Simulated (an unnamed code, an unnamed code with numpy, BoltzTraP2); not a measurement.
## Carriers in RaF2

Wanted: the gap, valleys, effective masses and constant-relaxation-time transport of RaF2.

Main program and level: unnamed code; DFT PBE, scalar-relativistic, plane waves, norm-conserving pseudopotentials.

This is a report of a sequence of runs, with most program output left out.

The database entry behind the starting cell is an old determination (1936), so it need not match the best structure at ambient conditions.

**1. Set-up**

It takes space group Fm-3m (No. 225, cubic). Conventional cell: a = 6.368 Å, b = 6.368 Å, c = 6.368 Å, α = 90.00°, β = 90.00°, γ = 90.00°. Nearest to Ra lie 8 F at 2.76 Å. F has 4 Ra at 2.76 Å nearest. Farther neighbours and most contacts between anions are not listed.

**2. A first look on a coarse mesh**

A cheap first run: it tells metal from semiconductor and sets the mesh and the occupations of what follows.

The input, input.yaml:

```yaml
crystal:
  lattice:
    - [0.0, 3.184, 3.184]
    - [3.184, 0.0, 3.184]
    - [3.184, 3.184, 0.0]
  atoms:
    - { symbol: Ra, position: [0.0, 0.0, 0.0] }
    - { symbol: F, position: [0.25, 0.25, 0.25] }
    - { symbol: F, position: [0.75, 0.75, 0.75] }
kpoints:
  mp_grid: { grid: [6, 6, 6] }
hamiltonian:
  xc: pbe
  pseudopotentials: { kind: nc }
scf:
  occupations: { method: gaussian, width: 0.05 }
output:
  forces: true
  stress: true
  eigenvalues: true
```

Run with:

```console
> dft run input.yaml --threads 4 --pin off --max-ram 9216MiB --backend cpu --events-out ev --progress --plain --runs-dir out
```

The job ended after 2 s (4 threads of Arm Neoverse V2, shared host; peak memory 0.55 GiB).

Numbers from this step:

| Quantity | Value |
| --- | --- |
| free energy | -5227.7117 eV |
| pressure | 1.838 GPa |
| energy per atom | -1742.5706 eV |
| volume per atom | 21.52 Å³/atom |
| VBM k | 0.1667, 0.3333, -0.5 |
| CBM k | 0, 0, 0 |
| gap on the ground-state mesh | 6.084 eV |
| direct gap on the ground-state mesh | 6.226 eV |

The cell starts compressed (1.8 GPa), and the mesh shows a gap of 6.08 eV.

**3. The cell as tabulated**

The cell keeps its given size, so that the results do not carry the functional's error in volume. Symmetry or small forces leave the ions in place.

Edit input.yaml of step 2 so:

```diff
@@ -15,3 +15,3 @@
 scf:
-  occupations: { method: gaussian, width: 0.05 }
+  occupations: { method: gaussian, width: 0.02 }
 output:
@@ -20 +20,2 @@
   eigenvalues: true
+  populations: true
```

Run time: 2.4 s. Hardware: 4 threads; peak memory 0.55 GiB; 8.8 s of CPU time.

At this level the gap is 6.08 eV on the k-mesh of the self-consistent run, which can miss the band edges.

**4. Bands over the whole zone**

A mesh of 12×12×12 points at fixed density shows where the extrema lie and feeds the interpolation.

input.yaml, the sections that differ from step 3:

```yaml
kpoints:
  mp_grid: { grid: [6, 6, 6] }
  band_path:
    path:
      - [[0.0, 0.0, 0.0], [0.5, 0.0, 0.5], [0.625, 0.25, 0.625]]
      - [[0.375, 0.375, 0.75], [0.0, 0.0, 0.0], [0.5, 0.5, 0.5], [0.5, 0.25, 0.75], [0.5, 0.0, 0.5]]
    npoints: 8
scf:
  occupations: { method: gaussian, width: 0.01 }
  n_extra_bands: 9
output:
  eigenvalues: true
  boltztrap: { nscf_kmesh: [12, 12, 12] }
checkpoint:
  read: start.run
  write: ck
  compress: false
  write_wavefunctions: false
  write_every: 100000
# crystal, hamiltonian: as in step 3
```

It took 12 s on 4 threads; peak memory 0.64 GiB.

Electronic bands along the path, in eV, zero at the Fermi level of the run; v1 is the highest filled band, c1 the lowest empty one:

```csv
point,v4,v3,v2,v1,c1,c2,c3,c4
Γ,-4.46,-3.18,-3.18,-3.18,3.04,6.79,6.79,8.90
halfway,-3.95,-3.94,-3.08,-3.08,4.61,6.13,7.39,7.56
X,-3.46,-3.33,-3.15,-3.15,4.24,6.35,8.63,9.60
halfway,-3.39,-3.34,-3.21,-3.16,4.31,6.47,8.11,8.99
U,-3.38,-3.37,-3.23,-3.20,4.51,6.71,7.41,8.22
jump to K,-3.38,-3.37,-3.23,-3.20,4.51,6.71,7.41,8.22
halfway,-3.82,-3.73,-3.27,-3.04,4.80,6.45,6.53,7.90
Γ,-4.46,-3.18,-3.18,-3.18,3.04,6.79,6.79,8.90
halfway,-3.90,-3.52,-3.19,-3.19,4.36,6.62,6.62,7.99
L,-3.80,-3.30,-3.15,-3.15,5.98,6.27,6.58,6.58
halfway,-3.78,-3.33,-3.18,-3.11,4.98,6.60,6.91,7.60
W,-3.38,-3.36,-3.31,-3.31,4.50,7.22,7.33,7.33
halfway,-3.42,-3.35,-3.24,-3.20,4.36,6.60,7.78,8.48
X,-3.46,-3.33,-3.15,-3.15,4.24,6.35,8.63,9.60
```

The path shows an indirect gap of 6.06 eV (valence top between K and Γ, conduction bottom at Γ). The least direct gap is 6.23 eV.

**5. Search between mesh points**

An extremum need not lie on a mesh point. Small steps around each candidate give slope and curvature, and a Newton step moves towards the true extremum.

input.yaml, the sections that differ from step 4:

```yaml
kpoints:
  mp_grid: { grid: [6, 6, 6] }
output:
  eigenvalues: true
  eigenstates:
    kpoints:
      - [0.0, 0.25, -0.25]
      - [0.0, 0.286084392, -0.213915608]
      - [0.036084392, 0.25, -0.213915608]
      - [0.036084392, 0.286084392, -0.25]
      - [0.025515518, 0.275515518, -0.198968964]
      - [-0.025515518, 0.275515518, -0.25]
      - [0.025515518, 0.301031036, -0.224484482]
      - [-0.025515518, 0.25, -0.224484482]
      - [0.051031036, 0.275515518, -0.224484482]
      - [0.0, 0.224484482, -0.224484482]
      - [0.0, 0.213915608, -0.286084392]
      - [-0.036084392, 0.25, -0.286084392]
      - [-0.036084392, 0.213915608, -0.25]
      - [-0.025515518, 0.224484482, -0.301031036]
      - [0.025515518, 0.224484482, -0.25]
      - [-0.025515518, 0.198968964, -0.275515518]
      - [0.025515518, 0.25, -0.275515518]
      - [-0.051031036, 0.224484482, -0.275515518]
      - [0.0, 0.275515518, -0.275515518]
# crystal, hamiltonian, scf, checkpoint: as in step 4
```

Run time: 3.5 s. Hardware: 4 threads; peak memory 0.52 GiB; 13 s of CPU time.

**6. Search between mesh points**

input.yaml, the sections that differ from step 5:

```yaml
output:
  eigenvalues: true
  eigenstates:
    kpoints:
      - [0.0, 0.243584221, -0.243584221]
      - [0.0, 0.255612351, -0.23155609]
      - [0.012028131, 0.243584221, -0.23155609]
      - [0.012028131, 0.255612351, -0.243584221]
      - [0.008505173, 0.252089393, -0.226573875]
      - [-0.008505173, 0.252089393, -0.243584221]
      - [0.008505173, 0.260594566, -0.235079048]
      - [-0.008505173, 0.243584221, -0.235079048]
      - [0.017010345, 0.252089393, -0.235079048]
      - [0.0, 0.235079048, -0.235079048]
      - [0.0, 0.23155609, -0.255612351]
      - [-0.012028131, 0.243584221, -0.255612351]
      - [-0.012028131, 0.23155609, -0.243584221]
      - [-0.008505173, 0.235079048, -0.260594566]
      - [0.008505173, 0.235079048, -0.243584221]
      - [-0.008505173, 0.226573875, -0.252089393]
      - [0.008505173, 0.243584221, -0.252089393]
      - [-0.017010345, 0.235079048, -0.252089393]
      - [0.0, 0.252089393, -0.252089393]
# crystal, kpoints, hamiltonian, scf, checkpoint: as in step 5
```

Run time: 3.5 s. Hardware: 4 threads; peak memory 0.52 GiB; 13 s of CPU time.

**7. Effective masses**

The curvature is taken from levels at small steps around each extremum, in 13 directions and at two step lengths.

input.yaml, the sections that differ from step 6:

```yaml
output:
  eigenvalues: true
  eigenstates:
    kpoints:
      - [0.0, 0.0, 0.0]
      - [0.0, 0.004053995, 0.004053995]
      - [0.004053995, 0.0, 0.004053995]
      - [0.004053995, 0.004053995, 0.0]
      - [0.002866607, 0.002866607, 0.005733214]
      - [-0.002866607, 0.002866607, 0.0]
      - [0.002866607, 0.005733214, 0.002866607]
      - [-0.002866607, 0.0, 0.002866607]
      [... 98 more points cut here ...]
# crystal, kpoints, hamiltonian, scf, checkpoint: as in step 6
```

It took 11 s on 4 threads; peak memory 0.77 GiB; 43 s of CPU time.

Numbers from this step:

| Quantity | Value |
| --- | --- |
| gap | 6.056 eV |
| least direct gap at the extrema | 6.226 eV |

Principal masses from central differences at 0.008 and 0.03 1/Å; none where several bands meet, where no mass tensor could be fitted or where the gap at the point is too small for a parabola. Band extrema:

```csv
band,point,k1,k2,k3,valleys in the zone,degeneracy,E - E_VBM (eV),direct gap there (eV),m1 (m_e),m2 (m_e),m3 (m_e),DOS mass of one valley (m_e),conductivity mass (m_e),non-parabolicity (1/eV)
conduction,Γ,0,0,0,1,1,6.056,6.226,0.417,0.417,0.417,0.417,0.417,-
valence,Γ-K 0.65,0,0.2439,-0.2439,12,1,0,8.12,2.49,3.08,7.71,3.9,3.51,-
```

Cartesian directions of the cell. Directional masses, by row:

| band | point | branch from the edge | offset from the edge (eV) | m along 100 (m_e) | m along 010 (m_e) | m along 001 (m_e) | m along 110 (m_e) | m along 101 (m_e) | m along 011 (m_e) | m along 111 (m_e) |
| --- | --- | --- | --- | --- | --- | --- | --- | --- | --- | --- |
| conduction | Γ | 1 | 0 | 0.417 | 0.417 | 0.417 | 0.417 | 0.417 | 0.417 | 0.417 |
| valence | Γ-K 0.65 | 1 | 0 | 3.08 | 3.77 | 3.77 | 3.39 | 3.39 | 7.72 | 5.14 |

Band alignment, in eV, zero at the valence-band maximum:

```
                  energy (eV)
    conduction Γ         6.06
valence Γ-K 0.65         0.00
```

The refined gap is 6.056 eV, 28 meV under the value on the ground-state mesh, which misses an extremum. Spin–orbit coupling is left out, and with these heavy atoms it can move the edges and change the masses.

**8. Transport from the interpolated bands**

Boltzmann transport with one relaxation time: doping only moves the chemical potential, and τ drops out of the Seebeck and Hall coefficients.

This step: DFT PBE, scalar-relativistic, plane waves, norm-conserving pseudopotentials (unnamed code with numpy post-processing).

Numbers from this step:

- hole density-of-states mass at 300 K: 23.9 m_e, all valleys
- electron density-of-states mass at 300 K: 0.415 m_e, all valleys; rough where light
- gap used: 6.056 eV

Rigid bands, constant relaxation time; rows that the mesh does not resolve are left out; x, y and z agree. Transport, by row, the first 40 of 47 rows:

| T (K) | doping (cm^-3, + holes) | mu - E_VBM (eV) | S x (uV/K) | sigma/tau x (1/(Ω m s)) | kappa_e/tau x (W/(m K s)) | S² sigma/tau x (W/(m K² s)) | R_H, B along z (cm³/C) | Lorenz number (1e-8 V²/K²) | conductivity mass (m_e) | minority/majority carriers | mean S with tau ~ 1/DOS (uV/K) |
| --- | --- | --- | --- | --- | --- | --- | --- | --- | --- | --- | --- |
| 200 | -1.00e21 | 6.837 | -11.6 | 5.39e19 | 2.56e14 | 7.26e9 | -0.00617 | 2.38 | 0.523 | 4.10e-172 | -3.4 |
| 200 | -3.00e20 | 6.428 | -17.7 | 1.83e19 | 8.87e13 | 5.72e9 | -0.0208 | 2.42 | 0.462 | 5.20e-162 | -7 |
| 200 | -1.00e20 | 6.239 | -40.2 | 6.43e18 | 3.04e13 | 1.04e10 | -0.0623 | 2.36 | 0.438 | 9.20e-157 | -25 |
| 200 | -3.00e19 | 6.136 | -82.2 | 1.97e18 | 8.76e12 | 1.33e10 | -0.208 | 2.22 | 0.429 | 1.20e-153 | -57.7 |
| 200 | -3.00e18 | 6.058 | -240 | 2.02e17 | 7.67e11 | 1.17e10 | -2.06 | 1.89 | 0.417 | 1.10e-150 | -198.2 |
| 200 | -1.00e18 | 6.036 | -330.7 | 6.76e16 | 2.51e11 | 7.39e9 | -6.18 | 1.86 | 0.417 | 1.20e-149 | -286.1 |
| 200 | -1.00e17 | 5.995 | -527.3 | 6.76e15 | 2.49e10 | 1.88e9 | -61.9 | 1.84 | 0.417 | 1.30e-147 | -481.3 |
| 200 | 1.00e17 | 0.1655 | 1045 | 6.82e14 | 2.06e9 | 7.44e8 | 53.9 | 1.51 | 4.13 | 1.30e-147 | 995.7 |
| 200 | 1.00e18 | 0.1258 | 846.6 | 6.82e15 | 2.06e10 | 4.88e9 | 5.39 | 1.51 | 4.13 | 1.30e-149 | 797.3 |
| 200 | 3.00e18 | 0.1069 | 752 | 2.04e16 | 6.19e10 | 1.16e10 | 1.8 | 1.51 | 4.14 | 1.50e-150 | 702.7 |
| 200 | 1.00e19 | 0.0861 | 648.2 | 6.81e16 | 2.06e11 | 2.86e10 | 0.539 | 1.51 | 4.14 | 1.30e-151 | 599 |
| 200 | 3.00e19 | 0.0671 | 553.6 | 2.04e17 | 6.19e11 | 6.26e10 | 0.18 | 1.51 | 4.14 | 1.40e-152 | 504.5 |
| 200 | 1.00e20 | 0.0461 | 450.2 | 6.81e17 | 2.06e12 | 1.38e11 | 0.0539 | 1.51 | 4.14 | 1.30e-153 | 401.3 |
| 200 | 3.00e20 | 0.0265 | 356.2 | 2.04e18 | 6.18e12 | 2.59e11 | 0.0179 | 1.52 | 4.15 | 1.40e-154 | 308.2 |
| 200 | 1.00e21 | 0.0033 | 254.7 | 6.74e18 | 2.06e13 | 4.37e11 | 0.00535 | 1.53 | 4.18 | 1.10e-155 | 209.3 |
| 300 | -1.00e21 | 6.836 | -13.9 | 5.34e19 | 3.87e14 | 1.03e10 | -0.00622 | 2.41 | 0.527 | 4.20e-115 | -5.1 |
| 300 | -3.00e20 | 6.427 | -28.7 | 1.83e19 | 1.32e14 | 1.51e10 | -0.0208 | 2.4 | 0.463 | 1.00e-107 | -12.8 |
| 300 | -1.00e20 | 6.237 | -58.4 | 6.41e18 | 4.42e13 | 2.19e10 | -0.0624 | 2.3 | 0.44 | 5.00e-104 | -37.2 |
| 300 | -3.00e19 | 6.132 | -116.7 | 1.97e18 | 1.24e13 | 2.68e10 | -0.208 | 2.11 | 0.43 | 9.50e-102 | -84.8 |
| 300 | -1.00e19 | 6.079 | -192.8 | 6.65e17 | 3.88e12 | 2.47e10 | -0.62 | 1.94 | 0.424 | 2.20e-100 | -154.2 |
| 300 | -3.00e18 | 6.039 | -289.3 | 2.01e17 | 1.12e12 | 1.68e10 | -2.07 | 1.87 | 0.421 | 3.40e-99 | -246.5 |
| 300 | -1.00e18 | 6.008 | -381.9 | 6.70e16 | 3.71e11 | 9.76e9 | -6.2 | 1.85 | 0.421 | 3.40e-98 | -337.5 |
| 300 | -1.00e17 | 5.947 | -579.3 | 6.70e15 | 3.69e10 | 2.25e9 | -62 | 1.83 | 0.421 | 3.60e-96 | -534.2 |
| 300 | 1.00e17 | 0.2659 | 1084 | 6.11e14 | 2.23e9 | 7.18e8 | 53 | 1.22 | 4.61 | 3.60e-96 | 1042 |
| 300 | 1.00e18 | 0.2064 | 885.5 | 6.11e15 | 2.23e10 | 4.79e9 | 5.3 | 1.22 | 4.61 | 3.60e-98 | 843.6 |
| 300 | 3.00e18 | 0.178 | 790.8 | 1.83e16 | 6.69e10 | 1.15e10 | 1.77 | 1.22 | 4.61 | 4.00e-99 | 748.9 |
| 300 | 1.00e19 | 0.1468 | 687.1 | 6.11e16 | 2.23e11 | 2.88e10 | 0.53 | 1.22 | 4.61 | 3.60e-100 | 645.2 |
| 300 | 3.00e19 | 0.1184 | 592.4 | 1.83e17 | 6.69e11 | 6.43e10 | 0.177 | 1.22 | 4.61 | 4.00e-101 | 550.6 |
| 300 | 1.00e20 | 0.087 | 488.7 | 6.10e17 | 2.23e12 | 1.46e11 | 0.053 | 1.22 | 4.62 | 3.60e-102 | 447.1 |
| 300 | 3.00e20 | 0.0581 | 394.3 | 1.82e18 | 6.68e12 | 2.84e11 | 0.0176 | 1.22 | 4.63 | 3.90e-103 | 353 |
| 300 | 1.00e21 | 0.0251 | 291.2 | 6.01e18 | 2.22e13 | 5.10e11 | 0.00527 | 1.23 | 4.69 | 3.20e-104 | 251.2 |
| 400 | -1.00e21 | 6.835 | -17.8 | 5.33e19 | 5.15e14 | 1.69e10 | -0.00623 | 2.42 | 0.529 | 3.60e-86 | -6.8 |
| 400 | -3.00e20 | 6.426 | -38.3 | 1.82e19 | 1.73e14 | 2.68e10 | -0.0208 | 2.37 | 0.463 | 1.70e-80 | -18.5 |
| 400 | -1.00e20 | 6.234 | -76.2 | 6.39e18 | 5.69e13 | 3.71e10 | -0.0624 | 2.23 | 0.441 | 1.30e-77 | -49.7 |
| 400 | -3.00e19 | 6.125 | -145.1 | 1.96e18 | 1.59e13 | 4.12e10 | -0.208 | 2.04 | 0.432 | 1.10e-75 | -108.7 |
| 400 | -1.00e19 | 6.066 | -226.7 | 6.60e17 | 5.06e12 | 3.39e10 | -0.622 | 1.92 | 0.427 | 1.80e-74 | -185.3 |
| 400 | -3.00e18 | 6.016 | -325.5 | 1.99e17 | 1.48e12 | 2.11e10 | -2.07 | 1.86 | 0.425 | 2.40e-73 | -281.5 |
| 400 | -1.00e18 | 5.976 | -418.8 | 6.64e16 | 4.91e11 | 1.16e10 | -6.21 | 1.85 | 0.425 | 2.40e-72 | -373.8 |
| 400 | -1.00e17 | 5.896 | -616.5 | 6.64e15 | 4.89e10 | 2.52e9 | -62.1 | 1.84 | 0.424 | 2.40e-70 | -571.2 |
| 400 | 1.00e17 | 0.3707 | 1107 | 5.39e14 | 2.14e9 | 6.60e8 | 51.9 | 0.992 | 5.23 | 2.40e-70 | 1073 |

Mean of the diagonal. Seebeck coefficient against p-type doping:

| p-type doping (cm^-3) | 200 K (μV/K) | 300 K (μV/K) | 400 K (μV/K) |
| --- | --- | --- | --- |
| 1.0e17 | 1045 | 1084 | 1107 |
| 1.0e18 | 847 | 886 | 908 |
| 3.0e18 | 752 | 791 | 814 |
| 1.0e19 | 648 | 687 | 710 |
| 3.0e19 | 554 | 592 | 615 |
| 1.0e20 | 450 | 489 | 512 |
| 3.0e20 | 356 | 394 | 417 |
| 1.0e21 | 255 | 291 | 313 |

(Part 1 of 2 ends here.)

[Launcher and loader lines and one remark on files are left out of these logs.]

[Logs are printed without paths, hosts, clocks, repeated set-up lines and the standing remarks that a program may print on its own settings, such as how far it seeks lower states.]

[Hosts, paths, dates, database ids (printed as entryN), source tags and the programs' standing remarks are cut or masked in the printed files.]
